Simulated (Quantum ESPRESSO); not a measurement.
# Arrott plot of ferromagnetic MnPd: Landau coefficients, spontaneous moment and holding field from fixed-moment calculations

MnPd in its ordered tetragonal phase is an antiferromagnet whose moments sit mainly on manganese. Alloys of this family pin the magnetic layers of field sensors, and a model of such a layer needs to know how stiffly the moment resists a change of size. A Landau expansion packs that stiffness into two coefficients. Can five calculations at fixed moment supply them, and do they hold at a larger moment that was kept out of the fit?

The cell used here has one Mn and one Pd atom, so all Mn moments are parallel. The results describe this computed ferromagnetic state. The antiferromagnetic order of the real material needs a larger cell.

## From the energy to a straight line

Time reversal turns $M$ into $-M$ and leaves the energy unchanged, so only even powers appear:

$$E=\tfrac12AM^2+\tfrac14BM^4+\tfrac16CM^6+\dots$$

In the runs the occupation of the levels is smeared by a Fermi–Dirac function with a temperature far above room temperature. $E$ is therefore the free energy of the electrons, entropy term included, and so are the energies in the tables below. The field that holds the moment at $M$ is its derivative, $h=dE/dM$. To raise the moment by $dM$, in Bohr magnetons, $dM/2$ electrons move from the spin-down to the spin-up Fermi level. Hence

$$h=\tfrac12\left(\varepsilon_F^{\uparrow}-\varepsilon_F^{\downarrow}\right),$$

which a fixed-moment run gives directly. The approximation is to drop $C$ and all higher terms. Division by $M$ then leaves the Arrott form

$$Y=\frac hM=A+BX,\qquad X=M^2 .$$

For $A>0$ the state is paramagnetic, with $dM/dh=1/A$. For $A<0$ the line crosses zero at $M_0^2=-A/B$, and there

$$\frac{dh}{dM}=A+3BM_0^2=-2A .$$

Since $h$ is $\mu_B$ times an induction, the susceptibility is $\chi=dM/dB_{\rm ind}=\mu_B/(dh/dM)$.

## Fitting the line

| quantity | symbol | value | unit | origin |
| --- | --- | --- | --- | --- |
| withheld moment a cell | $M^*$ | 5.76 | μB | setting of the series |
| moment of the last fitted row | $M_l$ | 5.184 | μB | setting of the series |
| energy there, less that without spin polarisation | $E_l$ | −466.91 | meV | computed [1] |

[1] Computed: Quantum ESPRESSO 7.5, DFT, LDA, plane waves with GBRV 1.5 LDA potentials, no spin-orbit coupling.

Constants: $\mu_B$ = 9.2740×10⁻²⁴ J/T; $e$ = 1.6022×10⁻¹⁹ C.

The five fitted moments surround the one at which the holding field changes sign.

Fitted rows; u = X less its mean, w = Y less its mean; the sums of the last two columns are S_xx and S_xy (computed: Quantum ESPRESSO 7.5, DFT, LDA, plane waves with GBRV 1.5 LDA potentials, no spin-orbit coupling):

| M (μB) | h (meV/μB) | X (μB²) | Y (meV/μB²) | u | w | u² | u·w |
| --- | --- | --- | --- | --- | --- | --- | --- |
| 2.880 | −300.9 | 8.2944 | −104.5 | −8.62618 | −114.86 | 74.41 | 990.8 |
| 3.456 | −278.6 | 11.9439 | −80.6 | −4.97668 | −90.96 | 24.77 | 452.7 |
| 4.032 | −148.1 | 16.2570 | −36.7 | −0.66358 | −47.06 | 0.44 | 31.2 |
| 4.608 | 354.0 | 21.2337 | 76.8 | 4.31312 | 66.44 | 18.60 | 286.6 |
| 5.184 | 1020.2 | 26.8739 | 196.8 | 9.95332 | 186.44 | 99.07 | 1855.7 |
| sum |  | 84.6029 | 51.8 |  |  | 217.29 | 3617.0 |
| mean |  | 16.92058 | 10.36 |  |  |  |  |

The least-squares slope and intercept are

$$B=\frac{S_{xy}}{S_{xx}}=\frac{3617.0}{217.29}=16.65\ \text{meV}/\mu_B^4,$$

$$A=\bar Y-B\bar X=10.36-16.65\times16.92058=-271.37\ \text{meV}/\mu_B^2 .$$

The residuals show how well a line suits these rows.

Residuals of the line, Y less (intercept + slope × X) (arithmetic):

| X | Y | line | residual |
| --- | --- | --- | --- |
| 8.2944 | −104.5 | −133.27 | 28.77 |
| 11.9439 | −80.6 | −72.50 | −8.10 |
| 16.2570 | −36.7 | −0.69 | −36.01 |
| 21.2337 | 76.8 | 82.17 | −5.37 |
| 26.8739 | 196.8 | 176.08 | 20.72 |

Squaring the residuals, adding them, dividing by $n-2=3$ and taking the root gives the scatter $s=30\ \text{meV}/\mu_B^2$. The signs are not random: both end rows lie above the line and the three middle rows below it.

## Spontaneous moment and susceptibility

The negative intercept means a spontaneous moment:

$$M_0=\sqrt{\frac{271.37}{16.65}}=4.04\ \mu_B .$$

With $\mu_B/e$ converting tesla to electronvolts and $10^3$ converting these to millielectronvolts,

$$\chi=\frac{9.2740\times10^{-24}}{1.6022\times10^{-19}}\times\frac{10^3}{2\times271.37}=1.1\times10^{-4}\ \mu_B/\text{T per cell}.$$

## Prediction for the withheld moment

At $M^*=5.760\ \mu_B$ we have $X^*=5.760^2=33.18\ \mu_B^2$, beyond the last fitted row. The line gives

$$h^*=5.760\times(-271.37+16.65\times33.18)=1620\ \text{meV}/\mu_B .$$

As an induction this is

$$B^*=\frac{1620\times10^{-3}\times1.6022\times10^{-19}}{9.2740\times10^{-24}}=28000\ \text{T},$$

a device of the calculation and not a field for a laboratory.

The coefficients are local to the fitted range, so the energy is integrated from the last fitted row and not from $M=0$:

$$E^*=E_l+\frac A2\left(X^*-M_l^2\right)+\frac B4\left(X^{*2}-M_l^4\right)$$

$$E^*=-466.91-\frac{271.37}{2}\left(33.18-5.184^2\right)+\frac{16.65}{4}\left(33.18^2-5.184^4\right)=253.8\ \text{meV}.$$

The expression should be evaluated in one go, because the terms have opposite signs and partly cancel.

The standard error of $Y$ at the withheld moment is

$$\sigma_{\rm pred}=30\sqrt{1+\frac15+\frac{(33.18-16.92058)^2}{217.29}}=47\ \text{meV}/\mu_B^2 .$$

Multiplied by $M^*$, this is about 270 meV/$\mu_B$ in the field. It is only a guide, since the scatter of computed rows is misfit and not random error.

| step | symbol | value | unit |
| --- | --- | --- | --- |
| slope B | $B$ | 16.65 | meV/μB⁴ |
| intercept A | $A$ | −271.37 | meV/μB² |
| scatter about the line | $s$ | 30 | meV/μB² |
| X at the withheld moment | $X^*$ | 33.18 | μB² |
| predicted holding field | $h^*$ | 1620 | meV/μB |
| the same as an induction | $B^*$ | 28000 | T |
| predicted energy, the last row's plus the integral of h | $E^*$ | 253.8 | meV |
| standard error of Y at the withheld row | $\sigma_{\rm pred}$ | 47 | meV/μB² |
| spontaneous moment | $M_0$ | 4.04 | μB |
| high-field susceptibility at M₀ | $\chi$ | 1.1×10⁻⁴ | μB/T a cell |

| quantity | estimate | reference | unit | estimate less reference |
| --- | --- | --- | --- | --- |
| holding field at the withheld moment | 1620 | 1720 (a) | meV/μB | −100 (−5.8 %) |
| energy there, less that without spin polarisation | 253.8 | 333.8 (a) | meV | −80.0 |
| spontaneous moment, against a run with the moment free | 4.04 | 4.27 (b) | μB | −0.23 (−5.4 %) |

(a) Full calculation of the withheld moment, by Quantum ESPRESSO 7.5, DFT, LDA, plane waves with GBRV 1.5 LDA potentials, no spin-orbit coupling.

(b) Full calculation, as in [1].

## Where the misses come from

The references come from the same level of calculation as the fitted rows, so the comparison tests the Landau form alone. The field is 5.8 % too low, well inside the guide. The residual table shows the origin of this miss. At the last fitted row the line is already low by 20.72 meV/$\mu_B^2$, which is about 100 meV/$\mu_B$ in the field, the same as at the withheld moment. The predicted rise between the two is therefore nearly right, and the error is carried over from the fit. A shortfall of 100 meV/$\mu_B$ over a step of 0.576 $\mu_B$ also accounts for about 60 of the 80 meV missing from the energy. Estimate and reference are both free energies at the same smearing, so this comparison is fair. Neither should be read as the energy of cold electrons: at the free moment the entropy term alone is about as large as the miss, and its share in the differences from the unpolarised state is not separated here.

The low spontaneous moment has the opposite residual behind it. Near 4 $\mu_B$ the line lies some 36 meV/$\mu_B^2$ too high. With the fitted slope, this moves the zero down by about 2 $\mu_B^2$ in $X$, or about a quarter of a Bohr magneton in $M$, which is the miss found.

The susceptibility fares worst. Between 4.032 and 4.608 $\mu_B$ the field rises by about 500 meV/$\mu_B$, a stiffness of about 870 meV/$\mu_B^2$, where the fit has $-2A\approx540$. The rows themselves thus put $\chi$ at roughly $0.7\times10^{-4}\ \mu_B$/T per cell, about 0.6 of the fitted value. That figure belongs to the smearing used. The field bends sharply in this range, and smearing can round off such a bend, so the slope may change with the width.

## What they say of MnPd

Further members of the series, neither fitted nor withheld (far from the free moment, or at it) (computed: Quantum ESPRESSO 7.5, DFT, LDA, plane waves with GBRV 1.5 LDA potentials, no spin-orbit coupling):

| M (μB) | h (meV/μB) |
| --- | --- |
| 0.576 | −121.2 |
| 1.152 | −207.4 |
| 1.728 | −255.5 |
| 2.304 | −284.4 |
| 4.267 | 0.0 |

At 0.576 $\mu_B$ the ratio $h/M$ is about −210 meV/$\mu_B^2$, so the fitted $A$ exaggerates the instability of the unpolarised state at this smearing. Whether it would do so for cold electrons is open, because the stiffness at small moments also depends on the width. One positive $M^6$ term would not mend the line. It would make the gap between rows and line grow beyond the last fitted row, whereas the gap in $h/M$ shrinks slightly.

The rows show a knee instead. The stiffness $dh/dM$ is about 40 meV/$\mu_B^2$ between the first two fitted moments. It reaches about 1200 between the last two, and stays there up to the withheld one.

Electron counting suggests why. Mn and Pd bring 7 and 10 valence electrons, and the spin-up d states of both atoms hold 10. A moment near 4 $\mu_B$ needs $(17+4)/2$ spin-up electrons, between 10 and 11, so these d states should be nearly full. To raise the moment further, the electrons moved from spin down to spin up must then go mostly into broad s and p bands with few states per unit energy, which is costly. This reading is an argument from the count and the knee.

The two coefficients therefore serve for the holding field above the knee, to about 6 % at the withheld moment, and for a rough spontaneous moment. For the response at the free moment, which lies on the knee, the slope of the neighbouring rows is the better guide. Even that slope belongs to a fixed cell without spin fluctuations or orbital moments, and to parallel Mn moments. Like the coefficients, the energies and the spontaneous moment, it also belongs to a single, wide smearing, and the series does not show how far a narrower one would shift them. It is not the susceptibility of an antiferromagnetic sample, where the moments can also turn.

Wall times in the study that this comes from, which may hold more runs than are used here (Quantum ESPRESSO's pw.x, SCF, LDA, spin-polarised, MnPd, 2 atoms, k-mesh 10×10×10, cutoff 544.2 eV): 12 runs, 50 to 88 s each, on 2 MPI ranks of Intel Xeon Platinum 8259CL at 2.50GHz (Skylake/Cascade Lake), shared host.

[Starting structures of one or more of these runs were taken from the Crystallography Open Database.]
